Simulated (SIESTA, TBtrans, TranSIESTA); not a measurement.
**Transport through 1,5-pentanedithiolate between adatoms on two Au(111) faces, 3 x 3 cell (relaxed at zero bias, lead layers held)**

The experiment to be met: conductance 8.3e-4 G₀ ± 6.5e-5 at 300 K (scanning-tunnelling-microscope break junction, peak of the conductance histogram; Charge Transport in Single Au|Alkanedithiol|Au Junctions: Coordination Geometries and Conformational Degrees of Freedom (2008), arxiv:0802.2407). Aim: how much does the transmission of 1,5-pentanedithiolate between adatoms on two Au(111) faces, 3 x 3 cell (relaxed at zero bias, lead layers held) hang on the level of theory, and what does each level cost? The current runs along the third cell vector; the first and last atoms are layers of the leads.

Method: PBE, numerical atomic orbitals (DZP, SZP on the leads), PseudoDojo norm-conserving files converted to PSML; other levels are named step by step, in the first sound run; inputs show where later runs differ, in SIESTA 5.4.2, TBtrans 5.4.2 and TranSIESTA 5.4.2.

Most raw output is cut from this account.

## (1) Starting point

The cell holds 91 atoms: 74 Au, 2 S, 10 H and 5 C. Cell: a = 8.846 Å, b = 8.846 Å, c = 30.014 Å, α = 90.0°, β = 90.0°, γ = 60.0°. Regions: left electrode layer, 27 atoms (27 Au); scattering region, 37 atoms (20 Au, 2 S, 10 H and 5 C); right electrode layer, 27 atoms (27 Au). The structure's axis is c.

## (2) Relaxing the channel

The cell was put together by a script, and a conductance hangs on how the channel binds, so the channel relaxes first, in a cell of fixed length. The input lists the atoms that are held; the electrode layers are among them, since they must match the electrode run.

RELAX.fdf reads:

```
SystemLabel RELAX
NumberOfAtoms 91
NumberOfSpecies 4
%block ChemicalSpeciesLabel
  1 79 Au
  2 16 S
  3 1 H
  4 6 C
%endblock ChemicalSpeciesLabel
LatticeConstant 1.0 Ang
%block LatticeVectors
  8.845906 0.000000 0.000000
  4.422953 7.660779 0.000000
  0.000000 0.000000 30.014207
%endblock LatticeVectors
AtomicCoordinatesFormat Ang
%block AtomicCoordinatesAndAtomicSpecies
  0.000000 0.000000 1.203775 1
  1.474318 2.553593 1.203775 1
  2.948635 5.107186 1.203775 1
  2.948635 0.000000 1.203775 1
  4.422953 2.553593 1.203775 1
  5.897271 5.107186 1.203775 1
  5.897271 0.000000 1.203775 1
  7.371588 2.553593 1.203775 1
  8.845906 5.107186 1.203775 1
  1.474318 0.851198 3.611326 1
  2.948635 3.404791 3.611326 1
  4.422953 5.958384 3.611326 1
  4.422953 0.851198 3.611326 1
  5.897271 3.404791 3.611326 1
  7.371588 5.958384 3.611326 1
  7.371588 0.851198 3.611326 1
  8.845906 3.404791 3.611326 1
  10.320223 5.958384 3.611326 1
  2.948635 1.702395 6.018877 1
  4.422953 4.255988 6.018877 1
  5.897271 6.809581 6.018877 1
  5.897271 1.702395 6.018877 1
  7.371588 4.255988 6.018877 1
  8.845906 6.809581 6.018877 1
  8.845906 1.702395 6.018877 1
  10.320223 4.255988 6.018877 1
  11.794541 6.809581 6.018877 1
  4.422953 2.553593 8.185672 1
  4.300757 4.866002 8.585795 2
  6.196070 4.930120 10.054201 3
[... 55 atom lines left out ...]
  5.897271 1.702395 28.810432 1
  7.371588 4.255988 28.810432 1
  8.845906 6.809581 28.810432 1
  8.845906 1.702395 28.810432 1
  10.320223 4.255988 28.810432 1
  11.794541 6.809581 28.810432 1
%endblock AtomicCoordinatesAndAtomicSpecies
XC.Functional GGA
XC.Authors PBE
PAO.BasisSize DZP
PAO.EnergyShift 0.01 Ry
PAO.SplitNorm 0.15
Mesh.Cutoff 300 Ry
ElectronicTemperature 800 K
Spin non-polarized
MaxSCFIterations 100
SCF.MustConverge false
SCF.DM.Tolerance 0.0002
SCF.H.Tolerance 0.002 eV
SCF.Mixer.Method Pulay
SCF.Mixer.Weight 0.05
SCF.Mixer.History 10
WriteMullikenPop 1
%block PAO.BasisSizes
  Au SZP
%endblock PAO.BasisSizes
%block kgrid.MonkhorstPack
  4 0 0 0.0
  0 4 0 0.0
  0 0 2 0.0
%endblock kgrid.MonkhorstPack
MD.TypeOfRun Broyden
MD.Steps 40
MD.MaxForceTol 0.05 eV/Ang
MD.MaxDispl 0.15 Ang
Geometry.Must.Converge false
WriteForces true
WriteMDXmol true
%block Geometry.Constraints
  atom [1 -- 27]
  atom [47 -- 91]
%endblock Geometry.Constraints
```

Launch:

```sh
> OMP_NUM_THREADS=1 mpirun -n 8 siesta RELAX.fdf > relax.out
```

Run time: 3.3 h. Hardware: 8 MPI ranks of Arm Neoverse N1, shared host; peak memory 2.2 GiB.

The steps of the relaxation:

```csv
step,energy less that of the first step (eV)
1,0.0000
3,-0.1667
5,-0.2687
8,-0.3273
10,-0.3718
12,-0.4043
14,-0.4401
17,-0.4666
19,-0.4766
21,-0.4844
```

The atoms that moved most (Å):

```csv
atom,dx,dy,dz,length
S29,-0.427,-0.103,0.102,0.451
H30,-0.108,-0.112,-0.285,0.325
S45,-0.274,0.127,0.027,0.303
H44,-0.035,-0.005,0.281,0.283
H31,-0.072,-0.058,-0.215,0.234
C32,-0.095,-0.074,-0.107,0.161
H43,0.017,0.056,0.147,0.158
Au46,-0.011,0.107,0.097,0.145
```

This step gave:

* free energy: -299860.3656 eV
* Fermi energy: -2.353 eV
* orbitals: 1103
* largest force component on a free atom: 0.04601 eV/Å
* geometry steps: 22

The path lists 10 of the run's 22 geometries, picked evenly, with step numbers rebuilt afterwards that can be off by one. From the first geometry to the last the energy changes by -0.490 eV.

## (3) One principal layer of the lead

This step: PBE, numerical atomic orbitals (DZP, SZP on the leads), PseudoDojo norm-conserving files converted to PSML; periodic bulk run (SIESTA 5.4.2).

System of this step: principal layer of the lead. The cell holds 27 atoms: 27 Au. Its edges and angles: a = 8.846 Å, b = 8.846 Å, c = 7.223 Å, α = 90.0°, β = 90.0°, γ = 60.0°. The structure's axis is c.

First the electrode alone: a periodic run of one principal layer, saved for the self-energies. Its Fermi level is the reference for all that follows.

ELEC.fdf reads:

```
SystemLabel ELEC
NumberOfAtoms 27
NumberOfSpecies 4
%block ChemicalSpeciesLabel
  1 79 Au
  2 16 S
  3 1 H
  4 6 C
%endblock ChemicalSpeciesLabel
LatticeConstant 1.0 Ang
%block LatticeVectors
  8.845906 0.000000 0.000000
  4.422953 7.660779 0.000000
  0.000000 0.000000 7.222652
%endblock LatticeVectors
AtomicCoordinatesFormat Ang
%block AtomicCoordinatesAndAtomicSpecies
  0.000000 0.000000 1.203775 1
  1.474318 2.553593 1.203775 1
  2.948635 5.107186 1.203775 1
  2.948635 0.000000 1.203775 1
  4.422953 2.553593 1.203775 1
  5.897271 5.107186 1.203775 1
  5.897271 0.000000 1.203775 1
  7.371588 2.553593 1.203775 1
  8.845906 5.107186 1.203775 1
  1.474318 0.851198 3.611326 1
  2.948635 3.404791 3.611326 1
  4.422953 5.958384 3.611326 1
  4.422953 0.851198 3.611326 1
  5.897271 3.404791 3.611326 1
  7.371588 5.958384 3.611326 1
  7.371588 0.851198 3.611326 1
  8.845906 3.404791 3.611326 1
  10.320223 5.958384 3.611326 1
  2.948635 1.702395 6.018877 1
  4.422953 4.255988 6.018877 1
  5.897271 6.809581 6.018877 1
  5.897271 1.702395 6.018877 1
  7.371588 4.255988 6.018877 1
  8.845906 6.809581 6.018877 1
  8.845906 1.702395 6.018877 1
  10.320223 4.255988 6.018877 1
  11.794541 6.809581 6.018877 1
%endblock AtomicCoordinatesAndAtomicSpecies
XC.Functional GGA
XC.Authors PBE
PAO.BasisSize DZP
PAO.EnergyShift 0.01 Ry
PAO.SplitNorm 0.15
Mesh.Cutoff 300 Ry
ElectronicTemperature 300 K
Spin non-polarized
MaxSCFIterations 200
SCF.MustConverge true
SCF.DM.Tolerance 0.0001
SCF.H.Tolerance 0.001 eV
SCF.Mixer.Method Pulay
SCF.Mixer.Weight 0.05
SCF.Mixer.History 10
WriteMullikenPop 1
%block PAO.BasisSizes
  Au SZP
%endblock PAO.BasisSizes
%block kgrid.MonkhorstPack
  4 0 0 0.0
  0 4 0 0.0
  0 0 14 0.0
%endblock kgrid.MonkhorstPack
Diag.ParallelOverK true
TS.HS.Save true
TS.DE.Save true
```

Launch:

```sh
> OMP_NUM_THREADS=1 mpirun -n 8 siesta ELEC.fdf > periodic.lead.out
```

The job ended after 75 s (8 MPI ranks; peak memory 1.7 GiB).

This step gave:

```yaml
free_energy: -108837.1676 eV
fermi_energy: -1.527 eV
orbitals: 351
largest_coupling_past_the_next_principal_layer: 0 eV
```

SIESTA lists orbital radii in bohr. The longest on the lead's atoms, 6.13 bohr, is 3.24 Å, so two such orbitals overlap up to 6.49 Å; the nearest atoms of layers two apart are 9.78 Å apart. The projectors of the pseudopotentials let the Hamiltonian reach a little farther than the overlap.

The open system couples each principal layer to its neighbours alone. The stored Hamiltonian has no element past the next layer.

## (4) The junction at zero bias, 91 atoms, case PBE, DZP, SZP on leads, periodic

This step: PBE, numerical atomic orbitals (DZP, SZP on the leads), PseudoDojo norm-conserving files converted to PSML; periodic run of the junction (SIESTA 5.4.2).

System of this step: 1,5-pentanedithiolate between adatoms on two Au(111) faces, 3 x 3 cell as built, then relaxed. The cell holds 91 atoms: 74 Au, 2 S, 10 H and 5 C. Its edges and angles: a = 8.846 Å, b = 8.846 Å, c = 30.014 Å, α = 90.0°, β = 90.0°, γ = 60.0°. Regions: left electrode layer, 27 atoms (27 Au); scattering region, 37 atoms (20 Au, 2 S, 10 H and 5 C); right electrode layer, 27 atoms (27 Au). The structure's axis is c.

The junction runs as a periodic cell, and its Hamiltonian is saved for the transmission.

DEV.fdf reads:

```
SystemLabel DEV
NumberOfAtoms 91
NumberOfSpecies 4
%block ChemicalSpeciesLabel
  1 79 Au
  2 16 S
  3 1 H
  4 6 C
%endblock ChemicalSpeciesLabel
LatticeConstant 1.0 Ang
%block LatticeVectors
  8.845906 0.000000 0.000000
  4.422953 7.660779 0.000000
  0.000000 0.000000 30.014207
%endblock LatticeVectors
AtomicCoordinatesFormat Ang
%block AtomicCoordinatesAndAtomicSpecies
  0.000000 0.000000 1.203775 1
  1.474318 2.553593 1.203775 1
  2.948635 5.107186 1.203775 1
  2.948635 0.000000 1.203775 1
  4.422953 2.553593 1.203775 1
  5.897271 5.107186 1.203775 1
  5.897271 0.000000 1.203775 1
  7.371588 2.553593 1.203775 1
  8.845906 5.107186 1.203775 1
  1.474318 0.851198 3.611326 1
  2.948635 3.404791 3.611326 1
  4.422953 5.958384 3.611326 1
  4.422953 0.851198 3.611326 1
  5.897271 3.404791 3.611326 1
  7.371588 5.958384 3.611326 1
  7.371588 0.851198 3.611326 1
  8.845906 3.404791 3.611326 1
  10.320223 5.958384 3.611326 1
  2.948635 1.702395 6.018877 1
  4.422953 4.255988 6.018877 1
  5.897271 6.809581 6.018877 1
  5.897271 1.702395 6.018877 1
  7.371588 4.255988 6.018877 1
  8.845906 6.809581 6.018877 1
  8.845906 1.702395 6.018877 1
  10.320223 4.255988 6.018877 1
  11.794541 6.809581 6.018877 1
  4.419356 2.518004 8.113251 1
  3.873517 4.762929 8.687651 2
  6.087721 4.818199 9.768829 3
[... 55 atom lines left out ...]
  5.897271 1.702395 28.810432 1
  7.371588 4.255988 28.810432 1
  8.845906 6.809581 28.810432 1
  8.845906 1.702395 28.810432 1
  10.320223 4.255988 28.810432 1
  11.794541 6.809581 28.810432 1
%endblock AtomicCoordinatesAndAtomicSpecies
XC.Functional GGA
XC.Authors PBE
PAO.BasisSize DZP
PAO.EnergyShift 0.01 Ry
PAO.SplitNorm 0.15
Mesh.Cutoff 300 Ry
ElectronicTemperature 300 K
Spin non-polarized
MaxSCFIterations 200
SCF.MustConverge true
SCF.DM.Tolerance 0.0001
SCF.H.Tolerance 0.001 eV
SCF.Mixer.Method Pulay
SCF.Mixer.Weight 0.05
SCF.Mixer.History 10
WriteMullikenPop 1
%block PAO.BasisSizes
  Au SZP
%endblock PAO.BasisSizes
%block kgrid.MonkhorstPack
  4 0 0 0.0
  0 4 0 0.0
  0 0 2 0.0
%endblock kgrid.MonkhorstPack
%block TS.Elecs
  Left
  Right
%endblock TS.Elecs
%block TS.Elec.Left
  HS ELEC.TSHS
  chemical-potential Left
  semi-inf-direction -A3
  electrode-position 1
  bulk false
  Eta 0.0001 eV
  Out-of-core true
  tbt.Out-of-core false
%endblock TS.Elec.Left
%block TS.Elec.Right
  HS ELEC.TSHS
  chemical-potential Right
  semi-inf-direction +A3
  electrode-position end -1
  bulk false
  Eta 0.0001 eV
  Out-of-core true
  tbt.Out-of-core false
%endblock TS.Elec.Right
%block TS.ChemPots
  Left
  Right
%endblock TS.ChemPots
%block TS.ChemPot.Left
  mu V/2
  contour.eq
    begin
      C-Left
      T-Left
    end
%endblock TS.ChemPot.Left
%block TS.Contour.C-Left
  part circle
  from -130.0 eV + V/2 to -10 kT + V/2
  points 40
  method g-legendre
%endblock TS.Contour.C-Left
%block TS.Contour.T-Left
  part tail
  from prev to inf
  points 10
  method g-fermi
%endblock TS.Contour.T-Left
%block TS.ChemPot.Right
  mu -V/2
  contour.eq
    begin
      C-Right
      T-Right
    end
%endblock TS.ChemPot.Right
%block TS.Contour.C-Right
  part circle
  from -130.0 eV - V/2 to -10 kT - V/2
  points 40
  method g-legendre
%endblock TS.Contour.C-Right
%block TS.Contour.T-Right
  part tail
  from prev to inf
  points 10
  method g-fermi
%endblock TS.Contour.T-Right
TS.Elecs.Neglect.Principal true
TS.Contours.Eq.Pole 2.5 eV
%block TS.Contours.nEq
  neq
%endblock TS.Contours.nEq
%block TS.Contour.nEq.neq
  part line
  from -|V|/2 - 5 kT to |V|/2 + 5 kT
  delta 0.02 eV
  method mid-rule
%endblock TS.Contour.nEq.neq
SaveElectrostaticPotential true
DM.UseSaveDM true
SolutionMethod diagon
TS.HS.Save true
```

Launch:

```sh
> OMP_NUM_THREADS=1 mpirun -n 8 siesta DEV.fdf > periodic.scf0.out
```

It took 18 min on 8 MPI ranks; peak memory 2.1 GiB.

This step gave:

| Item | Value |
| --- | --- |
| free energy | -299860.1755 eV |
| Fermi energy | -2.369 eV |
| orbitals | 1103 |

This run is periodic; the leads' self-energies come in only at the next step. The largest force on an atom between the electrode layers is 1.7 eV/Å; atoms there that the relaxation held count too.

## (5) T(E) at 0 V, 91 atoms, case PBE, DZP, SZP on leads, periodic

This step: PBE, numerical atomic orbitals (DZP, SZP on the leads), PseudoDojo norm-conserving files converted to PSML; Hamiltonian of the periodic cell between leads' self-energies (TBtrans 5.4.2).

With the Hamiltonian fixed, the transmission follows on an energy grid along the real axis; no further self-consistency is needed.

TBT.fdf reads:

```
TS.Voltage 0 eV
TBT.HS DEV.TSHS
%block TBT.k
  4 0 0 0.0
  0 4 0 0.0
  0 0 1 0.0
%endblock TBT.k
%block TBT.Contour.line
  from -1.02 eV to 1.02 eV
  delta 0.04 eV
  method mid-rule
%endblock TBT.Contour.line
TBT.T.Bulk true
TBT.DOS.Gf true
TBT.T.Eig 3
TBT.Elecs.Eta 0.0001 eV
%include DEV.fdf
```

Launch:

```sh
> OMP_NUM_THREADS=1 mpirun -n 8 tbtrans TBT.fdf > periodic.tbt0.out
```

The job ended after 8.3 min (8 MPI ranks; peak memory 0.8 GiB).

This step gave:

| Item | Value |
| --- | --- |
| transmission at the Fermi level | 0.005061 |
| open channels of the lead | 7.685 |
| conductance | 0.005031 G₀ |
| thermopower | 8.364 μV/K |

One spin. Table of transmission by energy, zero at the Fermi level:

energy (eV), transmission and a bar:
```
   -1.000     0.0651 ##############################
   -0.920     0.0534 ########################
   -0.800     0.0366 ################
   -0.720     0.0278 ############
   -0.600     0.0181 #######
   -0.520     0.0137 #####
   -0.440     0.0105 ####
   -0.320     0.0075 ##
   -0.240     0.0063 ##
   -0.160     0.0058 #
   -0.040     0.0053 #
    0.000     0.0051 #
    0.040     0.0048 #
    0.160     0.0036 
    0.240     0.0033 
    0.320     0.0039 
    0.440     0.0051 #
    0.480     0.0051 #
    0.520     0.0050 #
    0.600     0.0046 #
    0.720     0.0040 
    0.800     0.0037 
    0.920     0.0033 
    1.000     0.0031
```

At the mean Fermi level; k in fractions of b1, b2. Transmission by k:

```csv
k1,k2,weight,t
-0.25,-9.19e-18,0.125,0.004119
0,0,0.0625,0.01566
0.5,1.84e-17,0.0625,0.004399
-0.25,0.25,0.125,0.004492
0,0.25,0.125,0.004032
0.25,0.25,0.125,0.00411
0.5,0.25,0.125,0.005114
-0.25,0.5,0.125,0.004447
0,0.5,0.0625,0.003883
0.5,0.5,0.0625,0.004395
```

One spin. Open channels of the lead against energy, zero at the Fermi level:

energy (eV), open channels of the lead and a bar from the least value:
```
   -1.000       5.69 
   -0.920       5.69 
   -0.880       5.69 
   -0.800       5.69 
   -0.720       5.69 
   -0.640       5.81 ##
   -0.600       5.81 ##
   -0.520       5.81 ##
   -0.440       6.56 #############
   -0.360       6.56 #############
   -0.320       7.68 ##############################
   -0.240       7.68 ##############################
   -0.160       7.68 ##############################
   -0.120       7.68 ##############################
   -0.040       7.69 ##############################
    0.000       7.69 ##############################
    0.040       7.69 ##############################
    0.120       7.69 ##############################
    0.160       7.31 ########################
    0.240       7.31 ########################
    0.320       7.31 ########################
    0.360       7.31 ########################
    0.440       7.31 ########################
    0.520       7.31 ########################
    0.600       7.31 ########################
    0.640       7.31 ########################
    0.720       7.31 ########################
    0.800       7.31 ########################
    0.880       7.31 ########################
    0.920       7.31 ########################
    1.000       7.31 ########################
```

The eigenchannel transmission by energy, zero at the Fermi level:

```csv
energy (eV),channel 1,channel 2,channel 3
-1.000,0.0649,2.2e-4,2.8e-6
-0.960,0.0592,2.1e-4,2.9e-6
-0.880,0.0472,1.7e-4,2.9e-6
-0.840,0.0416,1.6e-4,3.0e-6
-0.800,0.0364,1.4e-4,3.0e-6
-0.720,0.0277,1.2e-4,3.0e-6
-0.680,0.0241,1.1e-4,3.0e-6
-0.640,0.0207,9.5e-5,3.0e-6
-0.560,0.0156,7.7e-5,3.1e-6
-0.520,0.0136,7.0e-5,3.1e-6
-0.440,0.0104,5.8e-5,3.3e-6
-0.400,0.00923,5.3e-5,3.4e-6
-0.360,0.00821,4.8e-5,3.5e-6
-0.280,0.00677,4.3e-5,3.9e-6
-0.240,0.00629,4.0e-5,4.2e-6
-0.200,0.00596,3.9e-5,4.5e-6
-0.120,0.00555,3.5e-5,5.0e-6
-0.080,0.00540,3.3e-5,5.2e-6
-0.040,0.00523,3.1e-5,5.4e-6
0.000,0.00503,2.9e-5,5.5e-6
0.040,0.00479,2.7e-5,5.7e-6
0.080,0.00451,2.5e-5,5.8e-6
0.120,0.00418,2.3e-5,5.9e-6
0.200,0.00335,1.9e-5,6.2e-6
0.240,0.00332,1.7e-5,6.5e-6
0.280,0.00348,1.6e-5,6.6e-6
0.360,0.00436,1.5e-5,6.3e-6
0.400,0.00481,1.5e-5,6.3e-6
0.440,0.00506,1.5e-5,6.3e-6
0.520,0.00501,1.4e-5,6.3e-6
0.560,0.00483,1.4e-5,6.2e-6
0.640,0.00440,1.3e-5,6.0e-6
0.680,0.00420,1.3e-5,5.9e-6
0.720,0.00400,1.3e-5,5.7e-6
0.800,0.00367,1.4e-5,5.4e-6
0.840,0.00352,1.4e-5,5.2e-6
0.880,0.00339,1.4e-5,5.0e-6
0.960,0.00317,1.5e-5,4.7e-6
1.000,0.00307,1.5e-5,4.5e-6
```

The conductance is 0.00503 G0. At the Fermi level one eigenchannel carries it, with T = 0.0050 (means over the transverse mesh). The thermopower is positive, since T(E) falls through the Fermi level. By hand: With G0 = 2e²/h = 77.48 µS, G = 0.00503 × 77.48 µS = 0.390 µS, a resistance of 2.57 MΩ a cell. Mott's formula S = −(π²k²T/3e) d ln T/dE has the factor 7.33 µV/K × eV at 300 K; T(−0.05 eV) = 0.005305 and T(+0.05 eV) = 0.004751 give a slope of -1.10 per eV and S ≈ 8.09 µV/K, against 8.36 from the full integral.

(Continued in part 2 of 3.)

[Logs are printed without paths, hosts, clocks, repeated set-up lines and the standing remarks that a program may print on its own settings, such as how far it seeks lower states.]

[Hosts, paths, dates, database ids (printed as entryN), source tags and the programs' standing remarks are cut or masked in the printed files.]
